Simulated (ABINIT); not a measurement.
Two runs on SnO2 (Cassiterite).

It takes space group P4_2/mnm (No. 136, tetragonal). The conventional cell has a = 4.738 Å, b = 4.738 Å, c = 3.187 Å, α = 90.00°, β = 90.00°, γ = 90.00°. Nearest to Sn lie 6 O at 2.05 to 2.06 Å. Nearest to O lie 3 Sn at 2.05 to 2.06 Å. Farther neighbours and most contacts between anions are not listed.

```
Sn O
1.0
     4.73800    0.00000    0.00000
     0.00000    4.73800    0.00000
     0.00000    0.00000    3.18650
Sn O
2 4
Direct
  0.00000 0.00000 0.00000
  0.50000 0.50000 0.50000
  0.30710 0.30710 0.00000
  0.19290 0.80710 0.50000
  0.69290 0.69290 0.00000
  0.80710 0.19290 0.50000
```

The cell and positions come from the Crystallography Open Database and are kept as given unless a step says otherwise.

The first (ABINIT, G0W0 on PBE, norm-conserving files, 2×2×4 mesh, 79 bands, screening to 68.6 eV, Godby-Needs plasmon pole) moved the gap on the mesh from 1.28 eV to 2.71 eV.

**Question.** What gap does the second give (ABINIT, G0W0 on PBE, norm-conserving files, 2×2×4 mesh, 203 bands, screening to 164.9 eV, Godby-Needs plasmon pole)?

2.67 eV, that is −0.05 eV from the first. More bands and a higher cutoff deepen the correlation part, unequally for the two edges.

The 2×2×4 mesh is coarse for this cell, which bears on the long-range parts of exchange and screening.

The many-body steps are scalar-relativistic: spin-orbit coupling is not in them.

Wall times in the study that this comes from, which may hold more runs than are used here (ABINIT, PBE, SnO2, 6 atoms, cutoff 42 Ha), all on 8 MPI ranks of Arm Neoverse V1, shared host:

| run | k-mesh | bands | screening cutoff | frequencies | wall time |
| --- | --- | --- | --- | --- | --- |
| SCF | 4×4×6 | – | – | – | 38 s |
| states at fixed density | 2×2×4 | 436 | – | – | 7.5 min |
| screening | 2×2×4 | 79 | 2.5 Ha | plasmon pole | 21 s |
| G0W0 self-energy | 2×2×4 | 79 | 2.5 Ha | plasmon pole | 6.7 s |
| screening | 2×2×4 | 203 | 6.1 Ha | plasmon pole | 1.8 min |
| G0W0 self-energy | 2×2×4 | 203 | 6.1 Ha | plasmon pole | 38 s |

Each time is that of one step. Some steps read the files of earlier runs, which need not all be listed here.

[Paths, hosts, dates, memory and timing lines, banners, echoed tables and standing remarks are left out of the program output.]

[Logs are printed without paths, hosts, clocks, repeated set-up lines and the standing remarks that a program may print on its own settings, such as how far it seeks lower states.]

[Runs of the session that timed out or met a known fault of the program may be left out.]

[Hosts, paths, dates, database ids (printed as entryN), source tags and the programs' standing remarks are cut or masked in the printed files.]

[G0W0 gaps are taken among the corrected bands and points alone; a level outside them can change the order at an edge.]

[Where the unnamed code stands beside ABINIT at settings called matched, ABINIT's density can come from a denser mesh and the files from another edition; pairs whose starting gaps differed by over 0.03 eV were left out, so agreement reads better than it is.]
